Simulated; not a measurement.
Entries from a set of simulations; values are calculated unless marked as measured.

```xyz
2
Lattice="3.220 0.000 0.000 -1.610 2.789 0.000 0.000 0.000 3.185" Properties=species:S:1:pos:R:3 pbc="T T T" subject="TiS (P-6m2): coupling and resistivity against added charge" method="DFT PBEsol, scalar-relativistic, plane waves, PAW; PAW set soft_1" program="unnamed code" settings_of_one_run="cutoff 420 eV, 9×9×8 k-mesh, Methfessel-Paxton occupations, smearing width 0.2 eV, 12×12×12 scattering mesh, 3×3×2 q-mesh, PAW set soft 1" cost="10 runs, 6.4 min in all on 4 threads of Arm Neoverse V2, shared host (the runs of this entry)" notes="The program’s warnings: eigensolver not converged and phonon interpolation lacks quadrupole term. The crystal may be a metal at this level alone. The resistivity is not converged: the component that moves most changes by 24 % between the two finest meshes at 300 K. The cell is held at the neutral lattice, and the background stands in for dopants, which would also scatter. This may be a metal at this level alone: the functional, the spin order or a missing U can close a gap that the real material has. In the run quoted no mode is imaginary at the wavevectors of the 3×3×2 mesh; wavevectors off that mesh are interpolated. Only scattering by harmonic phonons counts; impurities, grain boundaries and thermal expansion are left out." run="PBEsol, q 3×3×2, k 9×9×8, scattering 12×12×12" coupling_constant_lambda="0.0365" log_mean_phonon_energy_omega_log="22.1 meV" states_at_the_fermi_level="0.149 states/eV/spin/cell" resistivity_at_300_k="24.0, 24.0, 32.1 μΩ cm (xx, yy, zz)" drude_plasma_energy="1.44, 1.44, 1.09 eV (xx, yy, zz)" resistivity_times_mean_free_path="73.8, 73.8, 127 × 10⁻¹⁶ Ω m² (xx, yy, zz)" hall_coefficient_at_300_k="938, 938, 491 (field along x, y, z) × 10⁻¹¹ m³/C" change_between_its_two_finest_scattering_meshes="λ 288 %, resistivity at 300 K 24 %" time_of_that_run="53 s" minus_0p4_electrons_a_cell_n_e_f_lambda_rho_300_k="0.860 states/eV a spin, 0.290, 47.6 μΩ cm" minus_0p2_electrons_a_cell_n_e_f_lambda_rho_300_k="0.641 states/eV a spin, 0.186, 36.8 μΩ cm" minus_0p1_electrons_a_cell_n_e_f_lambda_rho_300_k="0.354 states/eV a spin, 0.0974, 27.1 μΩ cm" plus_0_electrons_a_cell_n_e_f_lambda_rho_300_k="0.149 states/eV a spin, 0.0365, 26.7 μΩ cm" plus_0p1_electrons_a_cell_n_e_f_lambda_rho_300_k="0.263 states/eV a spin, 0.0803, 18.8 μΩ cm" plus_0p2_electrons_a_cell_n_e_f_lambda_rho_300_k="0.428 states/eV a spin, 0.140, 16.8 μΩ cm" plus_0p4_electrons_a_cell_n_e_f_lambda_rho_300_k="0.633 states/eV a spin, 0.249, 15.9 μΩ cm"
Ti    1.610    0.930    0.000
S     0.000    0.000    1.593
```

[Logs are printed without paths, hosts, clocks, repeated set-up lines and the standing remarks that a program may print on its own settings, such as how far it seeks lower states.]

[Hosts, paths, dates, database ids (printed as entryN), source tags and the programs' standing remarks are cut or masked in the printed files.]
